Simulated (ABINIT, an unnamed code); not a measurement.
# AlAs (F-43m): third-order response

Wanted: vibrational spectra of AlAs (F-43m) from linear and non-linear response.

Main program and level: ABINIT 10.8.3; DFT LDA, scalar-relativistic, plane waves, HGH norm-conserving pseudopotentials.

**1. The starting structure**

The structure is cubic, space group F-43m (No. 216). The conventional cell has a = 5.625 Å, b = 5.625 Å, c = 5.625 Å, α = 90.00°, β = 90.00°, γ = 90.00°. Al has 4 As at 2.44 Å nearest. Nearest to As lie 4 Al at 2.44 Å. Farther neighbours are not listed.

**2. Relaxing the cell and atoms**

Frequencies change by per cents with a per cent of volume, so the structure is first brought to rest at this level of theory.

The starting cell comes from a relaxation made beforehand in the unnamed code (LDA, PseudoDojo NC).

File relax.abi:

```
# relaxation
ionmov 2
optcell 2
ecutsm 0.5
dilatmx 1.08
ntime 40
tolmxf 2.0d-06
tolvrs 1.0d-14
prtwf 0
prtden 0
chksymtnons 0

# basis, mesh and filling
ecut 20.0
ixc 7
ngkpt 8 8 8
nshiftk 1
shiftk 0.0 0.0 0.0
istwfk *1
occopt 1
nband 4
nstep 100
diemac 9.0
prtebands 0
prtgsr 0

# cell and atoms
acell 7.515693105 7.515693105 7.515693105
rprim 
    0.0 0.7071067812 0.7071067812
    0.7071067812 0.0 0.7071067812
    0.7071067812 0.7071067812 0.0
ntypat 2
znucl 13 33
natom 2
typat 1 2
xred 
    0.0 0.0 0.0
    0.25 0.25 0.25
pp_dirpath "./pseudo"
pseudos "Al.hgh, As.hgh"
```

On the command line:

```console
OMP_NUM_THREADS=1 mpirun -n 2 abinit relax.abi > relax.log
```

Numbers of over 12 decimals in the logs are rounded to 6 here.

relax.abo, the main output file:

```text
[banners, grids, parts of the stress and lines that vanish by symmetry left out]
- input  file    -> relax.abi
- output file    -> relax.abo
- root for input  files -> relaxi
[...]
Symmetries : space group F-4 3 m (#216); Bravais cF (face-center cubic)
[...]
mpw =        1639          nfft =       46656          nkpt =          29
[...]
== DATASET  1 ==================================================================
[...]
cutoff_energies: {ecut:  20.0, pawecutdg:  -1.0, }
[...]
Exchange-correlation functional for the present dataset will be:
  LDA: Perdew-Wang 92 LSD fit to Ceperley-Alder data - ixc=7
[...]
ETOT  1  -8.505813    -8.506E+00 8.396E-03 3.011E+01
 ETOT  2  -8.512517    -6.703E-03 1.558E-05 1.069E+00
 ETOT  3  -8.512651    -1.345E-04 1.851E-06 8.988E-02
 ETOT  4  -8.512662    -1.090E-05 1.222E-07 1.931E-03
 ETOT  5  -8.512662    -1.549E-07 3.992E-09 1.371E-05
[...]
At SCF step   11       vres2   =  2.99E-17 < tolvrs=  1.00E-14 =>converged.
[...]
sigma(1 1)=  1.58934604E-05  sigma(3 2)=  0.00000000E+00
  sigma(2 2)=  1.58934604E-05  sigma(3 1)=  0.00000000E+00
  sigma(3 3)=  1.58934604E-05  sigma(2 1)=  0.00000000E+00
[...]
convergence: {deltae:  3.322E-13, res2:  2.994E-17, residm:  1.514E-17, diffor: null, }
etotal    :  -8.51266212E+00
[...]
ETOT  1  -8.512668    -8.513E+00 4.210E-09 3.415E-03
[...]
At SCF step    8       vres2   =  1.60E-15 < tolvrs=  1.00E-14 =>converged.
[...]
sigma(1 1)=  1.23627656E-05  sigma(3 2)=  0.00000000E+00
  sigma(2 2)=  1.23627656E-05  sigma(3 1)=  0.00000000E+00
  sigma(3 3)=  1.23627656E-05  sigma(2 1)=  0.00000000E+00
[...]
convergence: {deltae: -1.190E-13, res2:  1.603E-15, residm:  5.558E-19, diffor: null, }
etotal    :  -8.51266818E+00
[...]
ETOT  1  -8.512671    -8.513E+00 4.279E-08 4.108E-02
[...]
At SCF step    9       vres2   =  1.71E-16 < tolvrs=  1.00E-14 =>converged.
[...]
sigma(1 1)= -1.16796933E-07  sigma(3 2)=  0.00000000E+00
  sigma(2 2)= -1.16796933E-07  sigma(3 1)=  0.00000000E+00
  sigma(3 3)= -1.16796933E-07  sigma(2 1)=  0.00000000E+00
[...]
convergence: {deltae: -2.487E-13, res2:  1.712E-16, residm:  8.109E-20, diffor: null, }
etotal    :  -8.51267737E+00
[...]
ETOT  1  -8.512677    -8.513E+00 2.070E-12 3.569E-06
[...]
ETOT  6  -8.512677    -3.624E-13 4.271E-19 2.935E-14
 ETOT  7  -8.512677     2.771E-13 1.169E-20 2.753E-16
 At SCF step    7       vres2   =  2.75E-16 < tolvrs=  1.00E-14 =>converged.
[...]
sigma(1 1)=  1.74323258E-09  sigma(3 2)=  0.00000000E+00
  sigma(2 2)=  1.74323258E-09  sigma(3 1)=  0.00000000E+00
  sigma(3 3)=  1.74323258E-09  sigma(2 1)=  0.00000000E+00
[...]
convergence: {deltae:  2.771E-13, res2:  2.753E-16, residm:  1.169E-20, diffor: null, }
etotal    :  -8.51267738E+00
[...]
At Broyd/MD step   4, gradients are converged :
[...]
sigma(1 1)=  1.74323258E-09  sigma(3 2)=  0.00000000E+00
  sigma(2 2)=  1.74323258E-09  sigma(3 1)=  0.00000000E+00
  sigma(3 3)=  1.74323258E-09  sigma(2 1)=  0.00000000E+00
[...]
- sigma(1 1)=  5.12876732E-05  sigma(3 2)=  0.00000000E+00
- sigma(2 2)=  5.12876732E-05  sigma(3 1)=  0.00000000E+00
- sigma(3 3)=  5.12876732E-05  sigma(2 1)=  0.00000000E+00
[...]
fcart     -0.0000000000E+00 -0.0000000000E+00 -0.0000000000E+00
           strten      1.7432325805E-09  1.7432325805E-09  1.7432325805E-09
================================================================================

[key lines of the parts left out:]
pressure_GPa:  -5.1288E-05
Total energy (etotal) [Ha]= -8.51267737530956E+00
```

It took 8.6 s on 2 MPI ranks of Intel Xeon 6975P-C (Granite Rapids), shared host; 17 s of CPU time.

Step by step:

```
step  energy less that of the first step (eV)  largest force (eV/Å)  volume (Å³)
   1                                   0.0000                0.0000        44.48
   2                                  -0.0002                0.0000        44.42
   3                                  -0.0004                0.0000        44.20
   4                                  -0.0004                0.0000        44.20
```

```
conventional cell, symmetrised  before  after  change
                         a (Å)   5.625  5.613  -0.2 %
                         b (Å)   5.625  5.613  -0.2 %
                         c (Å)   5.625  5.613  -0.2 %
              volume (Å³/atom)   22.24  22.10  -0.6 %
```

Final coordinates:

```cif
data_structure
_symmetry_space_group_name_H-M 'P 1'
_symmetry_Int_Tables_number 1
_cell_length_a 3.9687
_cell_length_b 3.9687
_cell_length_c 3.9687
_cell_angle_alpha 60.000
_cell_angle_beta 60.000
_cell_angle_gamma 60.000
_cell_volume 44.20
loop_
_atom_site_label
_atom_site_type_symbol
_atom_site_fract_x
_atom_site_fract_y
_atom_site_fract_z
_atom_site_occupancy
Al1 Al 0.00000 0.00000 0.00000 1
As2 As 0.25000 0.25000 0.25000 1
```

Numbers from this step:

| Item | Value |
| --- | --- |
| volume per atom | 22.10 Å³ |
| pressure | -5.13e-5 GPa |

The volume changes by -0.6 % from the cell with which this run began.

**3. Ground state**

First-order wavefunctions inherit every error of the ground state, hence the very tight tolvrs. The mesh is shifted off Γ, since shifted meshes converge sums over the zone faster.

File gs.abi:

```
# ground state
tolvrs 1.0d-16
prtden 1
prtwf 1

# basis, mesh and filling
ecut 20.0
ixc 7
ngkpt 6 6 6
nshiftk 4
shiftk 
    0.5 0.5 0.5
    0.5 0.0 0.0
    0.0 0.5 0.0
    0.0 0.0 0.5
istwfk *1
occopt 1
nband 4
nstep 100
diemac 9.0
prtebands 0
prtgsr 0

# cell and atoms
acell 7.499758353 7.499758353 7.499758353
rprim 
    0.0 0.7071067812 0.7071067812
    0.7071067812 0.0 0.7071067812
    0.7071067812 0.7071067812 0.0
ntypat 2
znucl 13 33
natom 2
typat 1 2
xred 
    0.0 0.0 0.0
    0.25 0.25 0.25
pp_dirpath "./pseudo"
pseudos "Al.hgh, As.hgh"
```

On the command line:

```console
OMP_NUM_THREADS=1 mpirun -n 2 abinit gs.abi > gs.log
```

gs.abo, the main output file:

```text
[banners, grids, parts of the stress and lines that vanish by symmetry left out]
- input  file    -> gs.abi
- output file    -> gs.abo
- root for input  files -> gsi
[...]
Symmetries : space group F-4 3 m (#216); Bravais cF (face-center cubic)
[...]
mpw =        1291          nfft =       32768          nkpt =          28
[...]
== DATASET  1 ==================================================================
[...]
cutoff_energies: {ecut:  20.0, pawecutdg:  -1.0, }
[...]
Exchange-correlation functional for the present dataset will be:
  LDA: Perdew-Wang 92 LSD fit to Ceperley-Alder data - ixc=7
[...]
ETOT  1  -8.507370    -8.507E+00 6.529E-03 1.949E+01
 ETOT  2  -8.512711    -5.340E-03 5.679E-07 5.989E-01
 ETOT  3  -8.512789    -7.809E-05 5.512E-07 4.407E-02
 ETOT  4  -8.512796    -7.015E-06 7.970E-08 1.125E-03
 ETOT  5  -8.512796    -1.710E-07 1.280E-09 2.031E-05
[...]
ETOT 10  -8.512796     1.084E-13 2.833E-18 1.843E-14
 ETOT 11  -8.512796     3.553E-14 6.830E-20 3.161E-17
 At SCF step   11       vres2   =  3.16E-17 < tolvrs=  1.00E-16 =>converged.
[...]
sigma(1 1)=  9.93023929E-06  sigma(3 2)=  0.00000000E+00
  sigma(2 2)=  9.93023929E-06  sigma(3 1)=  0.00000000E+00
  sigma(3 3)=  9.93023929E-06  sigma(2 1)=  0.00000000E+00
[...]
convergence: {deltae:  3.553E-14, res2:  3.161E-17, residm:  6.830E-20, diffor: null, }
etotal    :  -8.51279599E+00
[...]
sigma(1 1)=  9.93023929E-06  sigma(3 2)=  0.00000000E+00
  sigma(2 2)=  9.93023929E-06  sigma(3 1)=  0.00000000E+00
  sigma(3 3)=  9.93023929E-06  sigma(2 1)=  0.00000000E+00
[...]
- sigma(1 1)=  2.92157727E-01  sigma(3 2)=  0.00000000E+00
- sigma(2 2)=  2.92157727E-01  sigma(3 1)=  0.00000000E+00
- sigma(3 3)=  2.92157727E-01  sigma(2 1)=  0.00000000E+00
[...]
fcart     -0.0000000000E+00 -0.0000000000E+00 -0.0000000000E+00
           strten      9.9302392944E-06  9.9302392944E-06  9.9302392944E-06
================================================================================

[key lines of the parts left out:]
pressure_GPa:  -2.9216E-01
```

The job ended after 2.1 s (2 MPI ranks).

Numbers from this step:

```yaml
pressure: -0.2922 GPa
```

The cell stands at -0.29 GPa: the relaxation ran with a smoothed cutoff and on another k mesh.

**4. The gap at rest**

Empty bands on the ground state's density check that the gap assumed so far is there in this cell.

File gap.abi:

```
# empty bands on the ground state's density
iscf -2
getden_filepath "gso_DEN"
tolwfr 1.0d-12
nbdbuf 2
prtwf 0

# basis, mesh and filling
ecut 20.0
ixc 7
ngkpt 8 8 8
nshiftk 1
shiftk 0.0 0.0 0.0
istwfk *1
occopt 1
nband 8
nstep 100
diemac 9.0
prtebands 0
prtgsr 0

# cell and atoms
acell 7.499758353 7.499758353 7.499758353
rprim 
    0.0 0.7071067812 0.7071067812
    0.7071067812 0.0 0.7071067812
    0.7071067812 0.7071067812 0.0
ntypat 2
znucl 13 33
natom 2
typat 1 2
xred 
    0.0 0.0 0.0
    0.25 0.25 0.25
pp_dirpath "./pseudo"
pseudos "Al.hgh, As.hgh"
```

On the command line:

```console
OMP_NUM_THREADS=1 mpirun -n 2 abinit gap.abi > gap.log
```

gap.abo, the main output file:

```text
[banners, grids, parts of the stress and lines that vanish by symmetry left out]
- input  file    -> gap.abi
- output file    -> gap.abo
- root for input  files -> gapi
[...]
Symmetries : space group F-4 3 m (#216); Bravais cF (face-center cubic)
[...]
mpw =        1288          nfft =       32768          nkpt =          29
[...]
== DATASET  1 ==================================================================
[...]
cutoff_energies: {ecut:  20.0, pawecutdg:  -1.0, }
[...]
Exchange-correlation functional for the present dataset will be:
  LDA: Perdew-Wang 92 LSD fit to Ceperley-Alder data - ixc=7
[...]
-outvars: echo values of variables after computation
            acell      7.4997583530E+00  7.4997583530E+00  7.4997583530E+00 Bohr
================================================================================
```

Wall time 2 s (2 MPI ranks).

Read from the output:

- gap on the k-mesh: 1.329 eV

In this cell the gap on the mesh is 1.3 eV, indirect (smallest direct 2.1 eV), so fixed occupations hold.

**5. Linear response at Γ**

The derivative of the wavefunctions by k comes first, since the response to a field is built on it; then the field and the displacements that symmetry doesn't supply are solved at q = 0. By the 2n+1 theorem the first-order wavefunctions also give third derivatives: Raman tensors and the non-linear susceptibility.

It reads the wavefunctions written in step 3.

File dfpt_gamma.abi:

```
ndtset 3

# common to the responses
getwfk_filepath "gso_WFK"
kptopt 2
nqpt 1
qpt 0.0 0.0 0.0
asr 0
chneut 0

# d/dk
rfelfd1 2
rfdir1 1 1 1
iscf1 -3
tolwfr1 1.0d-20

# displacements, field
rfphon2 1
rfatpol2 1 2
rfdir2 1 1 1
rfelfd2 3
getddk2 1
tolvrs2 1.0d-10
prepanl2 1
prtden2 1

# third order
optdriver3 5
getden_filepath3 "gso_DEN"
get1den3 2
get1wf3 2
getddk3 1
d3e_pert1_elfd3 1
d3e_pert1_phon3 1
d3e_pert1_atpol3 1 2
d3e_pert1_dir3 1 1 1
d3e_pert2_elfd3 1
d3e_pert2_dir3 1 1 1
d3e_pert3_elfd3 1
d3e_pert3_dir3 1 1 1
usepead3 1
tolvrs3 1.0d-10

# basis, mesh and filling
ecut 20.0
ixc 7
ngkpt 6 6 6
nshiftk 4
shiftk 
    0.5 0.5 0.5
    0.5 0.0 0.0
    0.0 0.5 0.0
    0.0 0.0 0.5
istwfk *1
occopt 1
nband 4
nstep 100
diemac 9.0
prtebands 0
prtgsr 0

# cell and atoms
acell 7.499758353 7.499758353 7.499758353
rprim 
    0.0 0.7071067812 0.7071067812
    0.7071067812 0.0 0.7071067812
    0.7071067812 0.7071067812 0.0
ntypat 2
znucl 13 33
natom 2
typat 1 2
xred 
    0.0 0.0 0.0
    0.25 0.25 0.25
pp_dirpath "./pseudo"
pseudos "Al.hgh, As.hgh"
```

On the command line:

```console
OMP_NUM_THREADS=1 mpirun -n 2 abinit dfpt_gamma.abi > dfpt_gamma.log
```

dfpt_gamma.abo, the main output file:

```text
[banners, grids, parts of the stress and lines that vanish by symmetry left out]
- input  file    -> dfpt_gamma.abi
- output file    -> dfpt_gamma.abo
- root for input  files -> dfpt_gammai
[...]
DATASET    1 : space group F-4 3 m (#216); Bravais cF (face-center cubic)
[...]
nfft =       32768          nkpt =         432
[...]
DATASET    2 : space group F-4 3 m (#216); Bravais cF (face-center cubic)
[...]
nfft =       32768          nkpt =         432
[...]
DATASET    3 : space group F-4 3 m (#216); Bravais cF (face-center cubic)
[...]
mpw =        1291          nfft =       32768          nkpt =         432
[...]
== DATASET  1 ==================================================================
[...]
cutoff_energies: {ecut:  20.0, pawecutdg:  -1.0, }
[...]
Exchange-correlation functional for the present dataset will be:
  LDA: Perdew-Wang 92 LSD fit to Ceperley-Alder data - ixc=7
[...]
- 33.00000   5.00000     10605                znucl, zion, pspdat
[...]
Perturbation : derivative vs k along direction   1
[...]
-ETOT  1  -8.610454     -8.610E+00 1.529E-01 0.000E+00
 ETOT  2  -8.629388     -1.893E-02 3.606E-03 0.000E+00
 ETOT  3  -8.629504     -1.165E-04 4.249E-05 0.000E+00
 ETOT  4  -8.629506     -1.155E-06 7.478E-07 0.000E+00
 ETOT  5  -8.629506     -1.582E-08 1.361E-08 0.000E+00
[...]
At SCF step   13   max residual=  9.99E-21 < tolwfr=  1.00E-20 =>converged.
[...]
Perturbation : derivative vs k along direction   2
[...]
-ETOT  1  -8.610454     -8.610E+00 1.529E-01 0.000E+00
[...]
At SCF step   13   max residual=  9.99E-21 < tolwfr=  1.00E-20 =>converged.
[...]
Perturbation : derivative vs k along direction   3
[...]
-ETOT  1  -8.610454     -8.610E+00 1.529E-01 0.000E+00
[...]
At SCF step   13   max residual=  9.99E-21 < tolwfr=  1.00E-20 =>converged.
[...]
1        1       3.6100897423   -0.0000000000
     1        2       1.8050448712   -0.0000000000
     1        3       1.8050448712    0.0000000000
     2        1       1.8050448712   -0.0000000000
     2        2       3.6100897423   -0.0000000000
     2        3       1.8050448712   -0.0000000000
     3        1       1.8050448712    0.0000000000
     3        2       1.8050448712   -0.0000000000
     3        3       3.6100897423    0.0000000000
[...]
== DATASET  2 ==================================================================
[...]
cutoff_energies: {ecut:  20.0, pawecutdg:  -1.0, }
[...]
Exchange-correlation functional for the present dataset will be:
  LDA: Perdew-Wang 92 LSD fit to Ceperley-Alder data - ixc=7
[...]
Perturbation : displacement of atom   1   along direction   1
[...]
-ETOT  1   6.907109     -2.623E+01 1.615E-01 3.944E+03
[...]
At SCF step    9       vres2   =  3.29E-12 < tolvrs=  1.00E-10 =>converged.
[...]
Perturbation : displacement of atom   2   along direction   1
[...]
-ETOT  1   33.674268174702     -1.492E+02 4.592E-01 6.021E+04
[...]
At SCF step    9       vres2   =  6.08E-11 < tolvrs=  1.00E-10 =>converged.
[...]
Perturbation : homogeneous electric field along direction   1
[...]
-ETOT  1  -198.12510009059     -1.981E+02 1.375E+01 2.297E+04
[...]
At SCF step   10       vres2   =  4.65E-12 < tolvrs=  1.00E-10 =>converged.
[...]
Perturbation : homogeneous electric field along direction   2
[...]
-ETOT  1  -198.12510009092     -1.981E+02 1.375E+01 2.297E+04
[...]
At SCF step   10       vres2   =  4.65E-12 < tolvrs=  1.00E-10 =>converged.
[...]
Perturbation : homogeneous electric field along direction   3
[...]
-ETOT  1  -198.12510009124     -1.981E+02 1.375E+01 2.297E+04
[...]
ETOT  9  -210.01406424050     -5.343E-12 1.450E-13 1.724E-10
 ETOT 10  -210.01406424050     -1.705E-13 3.586E-15 4.650E-12
 At SCF step   10       vres2   =  4.65E-12 < tolvrs=  1.00E-10 =>converged.
[...]
Dielectric tensor, in cartesian coordinates,
[...]
1    4   1    4         9.4037858207        -0.0000000000
   1    4   2    4        -0.0000000000        -0.0000000000
   1    4   3    4        -0.0000000000        -0.0000000000
   2    4   1    4        -0.0000000000        -0.0000000000
   2    4   2    4         9.4037858207        -0.0000000000
   2    4   3    4        -0.0000000000        -0.0000000000
   3    4   1    4        -0.0000000000        -0.0000000000
   3    4   2    4        -0.0000000000        -0.0000000000
   3    4   3    4         9.4037858207        -0.0000000000
  Effective charges, in cartesian coordinates,
[...]
1    1   1    4         2.1390211029         0.0000000000
   2    1   1    4        -0.0000000000         0.0000000000
   3    1   1    4         0.0000000000         0.0000000000
   1    2   1    4        -2.1433178269         0.0000000000
   2    2   1    4        -0.0000000000         0.0000000000
[...]
Effective charges, in cartesian coordinates,
[...]
2    4   1    2         0.0000000000         0.0000000000
   3    4   1    2         0.0000000000         0.0000000000
   1    4   2    2         0.0000000000         0.0000000000
   2    4   2    2        -2.1433178529         0.0000000000
   3    4   2    2         0.0000000000         0.0000000000
   1    4   3    2         0.0000000000         0.0000000000
   2    4   3    2        -0.0000000000         0.0000000000
   3    4   3    2        -2.1433178529         0.0000000000
  Phonon wavevector (reduced coordinates) :  0.00000  0.00000  0.00000
 Phonon energies in Hartree :
[...]
Phonon frequencies in cm-1    :
-  1.660206E+00  1.660206E+00  1.660206E+00  3.575117E+02  3.575117E+02
-  3.575117E+02
  Phonon at Gamma, with non-analyticity in the
[...]
Phonon energies in Hartree :
[...]
Phonon frequencies in cm-1    :
-  1.660206E+00  1.660206E+00  1.665343E+00  3.575117E+02  3.575117E+02
-  3.938884E+02
  Phonon at Gamma, with non-analyticity in the
[...]
Phonon energies in Hartree :
[...]
Phonon frequencies in cm-1    :
-  1.660206E+00  1.660206E+00  1.665343E+00  3.575117E+02  3.575117E+02
-  3.938884E+02
  Phonon at Gamma, with non-analyticity in the
[...]
Phonon energies in Hartree :
[...]
Phonon frequencies in cm-1    :
-  1.660206E+00  1.660206E+00  1.665343E+00  3.575117E+02  3.575117E+02
-  3.938884E+02
[...]
== DATASET  3 ==================================================================
[...]
cutoff_energies: {ecut:  20.0, pawecutdg:  -1.0, }
[...]
Exchange-correlation functional for the present dataset will be:
  LDA: Perdew-Wang 92 LSD fit to Ceperley-Alder data - ixc=7
[...]
j1 : displacement of atom   1 along direction   1
[...]
j1 : displacement of atom   2 along direction   1
[...]
j2 : displacement of atom   1 along direction   1
[...]
j2 : displacement of atom   2 along direction   1
[...]
j2 : displacement of atom   1 along direction   1
[...]
j2 : displacement of atom   2 along direction   1
[...]
1          1       -0.000000000        0.000000000        0.000000000
[...]
1          2        0.000000000       -0.000000000       -0.099074012
[...]
1          3       -0.000000000       -0.099074012       -0.000000000
[...]
2          1        0.000000001       -0.000000000       -0.000000000
[...]
2          2       -0.000000001        0.000000001        0.098698270
[...]
2          3        0.000000001        0.098698270        0.000000001
[...]
strten2     0.0000000000E+00  0.0000000000E+00  0.0000000000E+00
           strten3     0.0000000000E+00  0.0000000000E+00  0.0000000000E+00
================================================================================
```

Run time: 2.7 min. Hardware: 2 MPI ranks.

Read from the output:

| Property | Result |
| --- | --- |
| miss of the charge sum rule | 0.004297 e |
| largest acoustic frequency at the zone centre before the sum rule | 1.66 cm⁻¹ |
| highest optical zone-centre mode (no LO-TO term) | 357.5 cm⁻¹ |
| lowest optical zone-centre mode | 357.5 cm⁻¹ |
| mean high-frequency dielectric constant | 9.404 |
| largest Born charge in size (third of the trace) | 2.143 e |

Born charge (rows field, columns displacement), before the sum rule (e), principal values of the symmetric part by kind of site:

```
atom  atoms with these values    low  middle   high   mean
 Al1                        1   2.14    2.14   2.14   2.14
 As2                        1  -2.14   -2.14  -2.14  -2.14
```

In full for As2:

```
-2.14  0.00  0.00
 0.00 -2.14  0.00
 0.00  0.00 -2.14
```

High-frequency dielectric tensor:

```
9.40 0.00 0.00
0.00 9.40 0.00
0.00 0.00 9.40
```

The acoustic modes at Γ come out as far as 1.7 cm⁻¹ from zero, where they should vanish, a small numerical error; the Born charges miss their sum rule by 0.0043 e, which is good.

[end of part 1 of 3]

[Host names and launcher messages were left out of these logs when they were recorded.]

[Logs are printed without paths, hosts, clocks, repeated set-up lines and the standing remarks that a program may print on its own settings, such as how far it seeks lower states.]

[Hosts, paths, dates, database ids (printed as entryN), source tags and the programs' standing remarks are cut or masked in the printed files.]
